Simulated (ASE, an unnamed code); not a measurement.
# Localised basis functions on Pnnm (COD entry) AlH3, size series (2400 atoms)

Aim: test how closely localised support functions follow the reference on Pnnm (COD entry) AlH3, size series (2400 atoms), and at what cost. A setting counts as converged where the r.m.s. difference of forces stays under 1 % of the r.m.s. force.

Calculated with the unnamed code; Kohn-Sham DFT, PBE, PAW (set soft_2), plane waves.

Most raw output is cut from this account.

**1. The structure**

The cell holds 2400 atoms: 600 Al and 1800 H. Cell: a = 26.903 Å, b = 29.422 Å, c = 28.875 Å, α = 90.0°, β = 90.0°, γ = 90.0°. It derives from AlH3 (Pnnm, COD entry), repeated 5×4×5. Pnnm (COD entry) AlH3 (cell 5.381, 7.356, 5.775, 90, 90, 90), 5 x 4 x 5 conventional cells; ideal positions.

Limits known from the start: Only the Γ point is sampled, in a cell whose shortest periodic width is 27 Å.

**2. Plane-wave single point**

This run is the reference for what follows, at a cutoff of 420 eV.

Input file input.yaml:

```yaml
crystal:
  lattice:
    - [26.903, 0.0, 0.0]
    - [0.0, 29.422, 0.0]
    - [0.0, 0.0, 28.8755]
  atoms:
    - { symbol: Al, position: [0.0, 0.0, 0.1] }
    - { symbol: Al, position: [0.1, 0.125, 0.0] }
    - { symbol: Al, position: [0.15748, 0.02122, 0.0] }
    - { symbol: Al, position: [0.04252, 0.22879, 0.0] }
    - { symbol: Al, position: [0.14252, 0.14621, 0.1] }
    - { symbol: Al, position: [0.05748, 0.10378, 0.1] }
    - { symbol: H, position: [0.0, 0.125, 0.1] }
    - { symbol: H, position: [0.1, 0.0, 0.0] }
    - { symbol: H, position: [0.15244, 0.01942, 0.06176] }
    - { symbol: H, position: [0.04756, 0.23058, 0.06176] }
    - { symbol: H, position: [0.14756, 0.14442, 0.03824] }
    - { symbol: H, position: [0.05244, 0.10558, 0.03824] }
    - { symbol: H, position: [0.04756, 0.23058, 0.13824] }
    - { symbol: H, position: [0.15244, 0.01942, 0.13824] }
    - { symbol: H, position: [0.05244, 0.10558, 0.16176] }
    - { symbol: H, position: [0.14756, 0.14442, 0.16176] }
    - { symbol: H, position: [0.01872, 0.03255, 0.0] }
    - { symbol: H, position: [0.18128, 0.21745, 0.0] }
    - { symbol: H, position: [0.08128, 0.15755, 0.1] }
    - { symbol: H, position: [0.11872, 0.09245, 0.1] }
    - { symbol: H, position: [0.125, 0.06938, 0.0] }
    - { symbol: H, position: [0.075, 0.18062, 0.0] }
    - { symbol: H, position: [0.175, 0.19438, 0.1] }
    - { symbol: H, position: [0.025, 0.05562, 0.1] }
    - { symbol: Al, position: [0.0, 0.0, 0.3] }
    - { symbol: Al, position: [0.1, 0.125, 0.2] }
    - { symbol: Al, position: [0.15748, 0.02122, 0.2] }
    - { symbol: Al, position: [0.04252, 0.22879, 0.2] }
    - { symbol: Al, position: [0.14252, 0.14621, 0.3] }
    - { symbol: Al, position: [0.05748, 0.10378, 0.3] }
    - { symbol: H, position: [0.0, 0.125, 0.3] }
    - { symbol: H, position: [0.1, 0.0, 0.2] }
    [... 2362 atom lines left out ...]
    - { symbol: H, position: [0.88128, 0.90755, 0.9] }
    - { symbol: H, position: [0.91872, 0.84245, 0.9] }
    - { symbol: H, position: [0.925, 0.81938, 0.8] }
    - { symbol: H, position: [0.875, 0.93062, 0.8] }
    - { symbol: H, position: [0.975, 0.94438, 0.9] }
    - { symbol: H, position: [0.825, 0.80562, 0.9] }
kpoints:
  mp_grid: { grid: [1, 1, 1] }
hamiltonian:
  xc: pbe
scf:
  occupations: { method: fixed }
output:
  forces: true
  stress: true
  populations: true
  dos:
    method: { smearing: { sigma: 0.1 } }
    de: 0.1
    projected: { site_lists: { Al: [Al], H: [H] } }
  eigenvalues: true
```

Started as:

```sh
$ dft run input.yaml --threads 32 --pin off --max-ram 143360MiB --backend cuda --events-out ev --progress --plain --runs-dir out
```

It took 60 s on 1 × NVIDIA GB200 with 32 threads of Arm Neoverse V2, shared host; peak memory 17 GiB.

That memory is the host's. Forces of this run were stored rounded, and per-atom blocks of the log weren't kept.

The program notes that positions were snapped to a detected symmetry.

Numbers from this run:

* free energy: -350981.1940 eV
* free energy per atom: -146.2422 eV/atom
* SCF cycles: 8
* pressure: 0.1859 GPa
* r.m.s. force component: 0.3613 eV/Å
* longest force: 0.7542 eV/Å
* Fermi energy: 0.6646 eV
* gap (highest filled to lowest empty level): 3.175 eV
* spilling of the projection: 0.01207

The r.m.s. force component of 0.36 eV/Å sets the scale for the differences below.

**3. Support functions medium**

The cell is solved in localised support functions. The level medium gives here a grid of 120×144×144 points and a radius of 3.37 Å.

This step: Kohn-Sham DFT, PBE, PAW (set soft_2), localised support functions (medium) (unnamed code).

input.yaml, the sections that differ from step 2:

```yaml
scf:
  occupations: { method: fixed }
  eigensolver: { kind: { support_functions: { accuracy: medium } } }
  max_iter: 150
output:
  forces: true
  eigenvalues: true
# crystal, kpoints, hamiltonian: as in step 2
```

Wall time 14 s (1 × NVIDIA GB200 with 32 threads); peak memory 4.4 GiB; 40 s of CPU time.

That memory is the host's; the program planned up to 20.3 GiB on the GPU.

The program notes that the band table was not solved further than the SCF left it and it switched symmetry off. Further notices: band edge not converged.

Keys that differ from the reference: support_functions.accuracy = "medium" and scf.max_iter = 150.

Forces differ from the reference by 0.81 meV/Å r.m.s., 0.22 % of their size, well within a tolerance of 1 %; the energy by -1.8 meV/atom.

**4. Truncated density matrix**

Cutting the density matrix at a range is meant to remove the step that grows fastest with size; it needs a cell with a gap.

This step: Kohn-Sham DFT, PBE, PAW (set soft_2), localised support functions (medium), truncated density matrix (unnamed code).

input.yaml, the sections that differ from step 3:

```yaml
scf:
  occupations: { method: fixed }
  eigensolver:
    kind:
      support_functions: { accuracy: medium, density_matrix: { truncated: {} } }
  max_iter: 150
output:
  forces: true
# crystal, kpoints, hamiltonian: as in step 3
```

The job ended after 12 s (1 × NVIDIA GB200 with 32 threads; peak memory 4.4 GiB; 37 s of CPU time).

That memory is the host's; the program planned up to 26 GiB on the GPU.

The program notes that the search for missed states was only partial.

Keys that differ from the reference: support_functions.accuracy = "medium", support_functions.density_matrix.truncated = {} and scf.max_iter = 150.

Forces differ from the reference by 0.80 meV/Å r.m.s., 0.22 % of their size, well within a tolerance of 1 %; the energy by -1.8 meV/atom.

**5. The ladder side by side**

Differences are against the plane-wave reference (Kohn-Sham DFT, PBE, PAW (set soft_2), plane waves), whose r.m.s. force component is 0.361 eV/Å. Energies are set beside the reference only for runs with its functional, potentials and electron count. Times are for 1 × NVIDIA GB200 with 32 threads of Arm Neoverse V2, shared host. The reference's time includes the DOS and the stress, which some other runs skip.

| run | Δ force, r.m.s. (meV/Å) | share of r.m.s. force (%) | Δ energy (meV/atom) | Δ gap (eV) | cycles | time | host memory (GiB) |
| --- | --- | --- | --- | --- | --- | --- | --- |
| reference | - | - | - | - | 8 | 60 s | 17 |
| support functions medium | 0.809 | 0.224 | -1.83 | -2.0e-4 | 11 | 14 s | 4.4 |
| truncated density matrix | 0.798 | 0.221 | -1.83 | - | 10 | 12 s | 4.4 |

**6. The reference in detail**

The comparisons rest on this run, so its electronic structure is set out here.

Length of the force by element:

| element | coordination | atoms | mean length of the force (eV/Å) | spread | least | most |
| --- | --- | --- | --- | --- | --- | --- |
| Al | all | 600 | 0.395 | 0.279 | 0 | 0.593 |
| H | all | 1800 | 0.627 | 0.226 | 0 | 0.754 |

Löwdin charges by element (they lack the spilled electrons, 0.018 e an atom on average):

| element | coordination | atoms | mean charge (e) | spread | least | most |
| --- | --- | --- | --- | --- | --- | --- |
| Al | all | 600 | 0.700 | 0.0019 | 0.697 | 0.702 |
| H | all | 1800 | -0.209 | 0.0313 | -0.265 | -0.185 |

Density of states as counts of states in windows of 1 eV (from the Fermi level), total and some projections:

| from (eV) | to (eV) | total | H s | Al p | Al s |
| --- | --- | --- | --- | --- | --- |
| -10 | -9 | 0.0 | 0.0 | 0.0 | 0.0 |
| -9 | -8 | 119.3 | 61.7 | 14.2 | 41.3 |
| -8 | -7 | 280.6 | 133.0 | 52.6 | 90.9 |
| -7 | -6 | 217.4 | 105.4 | 53.9 | 55.3 |
| -6 | -5 | 325.6 | 162.3 | 84.1 | 76.0 |
| -5 | -4 | 282.6 | 145.2 | 86.3 | 47.9 |
| -4 | -3 | 590.7 | 314.4 | 247.6 | 21.8 |
| -3 | -2 | 643.2 | 386.6 | 231.3 | 19.7 |
| -2 | -1 | 618.5 | 434.7 | 150.9 | 25.9 |
| -1 | 0 | 504.2 | 416.7 | 68.8 | 10.6 |
| 0 | 1 | 17.8 | 16.5 | 0.9 | 0.1 |
| 1 | 3 | 0.0 | 0.0 | 0.0 | 0.0 |
| 3 | 4 | 283.0 | 34.5 | 78.7 | 153.7 |
| 4 | 5 | 416.3 | 50.6 | 151.2 | 158.4 |

With fixed occupations the program's Fermi level is the highest filled level; weight inside the gap is the broadening of levels at its edges.

Not all projections were asked for or kept, so they needn't add up to the total.

The levels nearest the highest filled one (over half full), pooled over k-points and spins:

| level less the highest filled one (eV) | occupation |
| --- | --- |
| -0.0275 | 2 |
| -0.0275 | 2 |
| 0 | 2 |
| 0 | 2 |
| 0 | 2 |
| 0 | 2 |
| 3.18 | 0 |
| 3.18 | 0 |
| 3.19 | 0 |
| 3.19 | 0 |
| 3.22 | 0 |
| 3.22 | 0 |

Mean Löwdin charges: Al +0.70, H -0.21 e (they miss 1.2 % of the electrons, so they add up to more than the cell's charge). The largest share in the top eV of filled states is H s (84 % of the projected weight), and in the lowest eV of empty states Al s (57 % of the projected weight).

**7. Distances and neighbours**

These statistics describe the geometry on which the runs were made.

Density 1.31 g/cm³, 9.523 Å³ an atom.

Pair distribution functions g(r), in bins of 0.1 Å:

| r (Å) | total | H-H | H-Al | Al-Al |
| --- | --- | --- | --- | --- |
| 1.55 | 0.00 | 0.00 | 0.00 | 0.00 |
| 1.65 | 2.70 | 0.00 | 7.20 | 0.00 |
| 1.75 | 4.86 | 0.00 | 13.00 | 0.00 |
| 1.85 | 0.00 | 0.00 | 0.00 | 0.00 |
| 1.95 | 0.00 | 0.00 | 0.00 | 0.00 |
| 2.05 | 0.00 | 0.00 | 0.00 | 0.00 |
| 2.15 | 0.83 | 1.47 | 0.00 | 0.00 |
| 2.25 | 0.51 | 0.91 | 0.00 | 0.00 |
| 2.35 | 1.38 | 2.46 | 0.00 | 0.00 |
| 2.45 | 2.51 | 4.46 | 0.00 | 0.00 |
| 2.55 | 2.32 | 4.12 | 0.00 | 0.00 |
| 2.65 | 0.18 | 0.00 | 0.00 | 2.93 |
| 2.75 | 0.34 | 0.60 | 0.00 | 0.00 |
| 2.85 | 0.32 | 0.56 | 0.00 | 0.00 |
| 2.95 | 0.57 | 1.01 | 0.00 | 0.00 |
| 3.05 | 1.08 | 0.97 | 1.42 | 0.00 |
| 3.15 | 0.50 | 0.00 | 0.00 | 8.02 |
| 3.25 | 0.49 | 0.00 | 1.30 | 0.00 |
| 3.35 | 0.56 | 0.80 | 0.00 | 1.83 |
| 3.45 | 0.63 | 0.00 | 1.12 | 3.45 |
| 3.55 | 1.30 | 1.61 | 1.05 | 0.00 |
| 3.65 | 0.94 | 0.00 | 2.49 | 0.00 |
| 3.75 | 2.87 | 2.85 | 3.37 | 0.00 |
| 3.85 | 1.19 | 0.60 | 2.27 | 0.00 |
| 3.95 | 1.93 | 1.71 | 2.60 | 0.00 |
| 4.05 | 0.92 | 1.10 | 0.81 | 0.00 |
| 4.15 | 0.29 | 0.00 | 0.78 | 0.00 |
| 4.25 | 0.62 | 0.61 | 0.74 | 0.00 |
| 4.35 | 1.60 | 2.38 | 0.70 | 0.00 |
| 4.45 | 0.00 | 0.00 | 0.00 | 0.00 |
| 4.55 | 0.73 | 1.08 | 0.00 | 1.93 |
| 4.65 | 2.09 | 2.48 | 0.62 | 7.48 |
| 4.75 | 0.40 | 0.50 | 0.30 | 0.00 |
| 4.85 | 1.39 | 0.57 | 2.86 | 0.00 |
| 4.95 | 0.72 | 0.73 | 0.54 | 1.67 |
| 5.05 | 0.20 | 0.35 | 0.00 | 0.00 |
| 5.15 | 1.28 | 1.26 | 1.02 | 3.02 |
| 5.25 | 1.10 | 1.63 | 0.48 | 0.00 |
| 5.35 | 2.02 | 2.10 | 1.42 | 4.90 |
| 5.45 | 0.51 | 0.90 | 0.00 | 0.00 |
| 5.55 | 0.54 | 0.36 | 0.88 | 0.00 |
| 5.65 | 0.79 | 0.56 | 1.27 | 0.00 |
| 5.75 | 1.56 | 1.49 | 1.43 | 3.03 |
| 5.85 | 0.74 | 0.66 | 0.98 | 0.00 |

Bonds by pair of elements; cutoffs follow the first minimum of g(r), held within bounds set by covalent radii, and pairs that aren't listed don't count as bonded:

| pair A-B | cutoff (Å) | bonds | mean length (Å) | spread (Å) | shortest (Å) | B about A | A about B |
| --- | --- | --- | --- | --- | --- | --- | --- |
| H-Al | 2.17 | 3600 | 1.74 | 0.053 | 1.66 | 2 | 6 |

How many atoms have how many bonded neighbours:

| element | mean | 2 | 6 |
| --- | --- | --- | --- |
| Al | 6 | 0 | 600 |
| H | 2 | 1800 | 0 |

For some of the pairs, g(r) has its first main peak near 1.73 Å (H-Al). By these cutoffs all Al atoms have 6 and all H atoms have 2 bonded neighbours.

A closer look about Al1013, picked at random: 8 atoms, nearest first, numbered in the order of the input, with positions taken from that point.

| atom | x | y | z | distance (Å) | bonds |
| --- | --- | --- | --- | --- | --- |
| Al1013 | 0.00 | 0.00 | 0.00 | 0.00 | 6 |
| H1031 | 0.87 | 1.42 | 0.00 | 1.66 | 2 |
| H1495 | 1.55 | -0.62 | 0.00 | 1.67 | 2 |
| H1027 | -1.65 | 0.33 | 0.00 | 1.68 | 2 |
| H1028 | -0.64 | -1.58 | 0.00 | 1.71 | 2 |
| H1019 | 0.14 | -0.05 | -1.78 | 1.79 | 2 |
| H1024 | 0.14 | -0.05 | 1.78 | 1.79 | 2 |
| Al1014 | -2.29 | -1.25 | 0.00 | 2.61 | 6 |

The column of bonds counts only the pairs H-Al within 2.17 Å; other neighbours, such as metal atoms beside each other in a compound, aren't counted, and periodic images can show an atom twice.

**8. Outcome**

```json
{
  "free energy per atom": "-146.2422 eV/atom",
  "density": "1.308 g/cm³",
  "pressure": "0.1859 GPa",
  "r.m.s. force component": "0.3613 eV/Å",
  "gap (highest filled to lowest empty level)": "3.175 eV",
  "wall time of the 3 DFT runs": "85 s"
}
```

In words: Against plane waves at 420 eV, the forces differ by 0.81 meV/Å (0.22 %) with support functions medium. Differences between support functions and plane waves include what basis error the plane-wave run still has.

Between filled and empty levels lie 3.18 eV (at Γ alone); a semilocal functional tends to put such gaps too low. Counting bonds as in the table, all Al atoms have 6 and all H atoms have 2 bonded neighbours.

**Limits.** The geometry starts from published positions and isn't relaxed at this level: its force components are 0.36 eV/Å r.m.s. The stress is far from hydrostatic: its diagonal is -1.1, 4.2, -2.5 GPa, compression counted positive.

[Logs are printed without paths, hosts, clocks, repeated set-up lines and the standing remarks that a program may print on its own settings, such as how far it seeks lower states.]

[Hosts, paths, dates, database ids (printed as entryN), source tags and the programs' standing remarks are cut or masked in the printed files.]
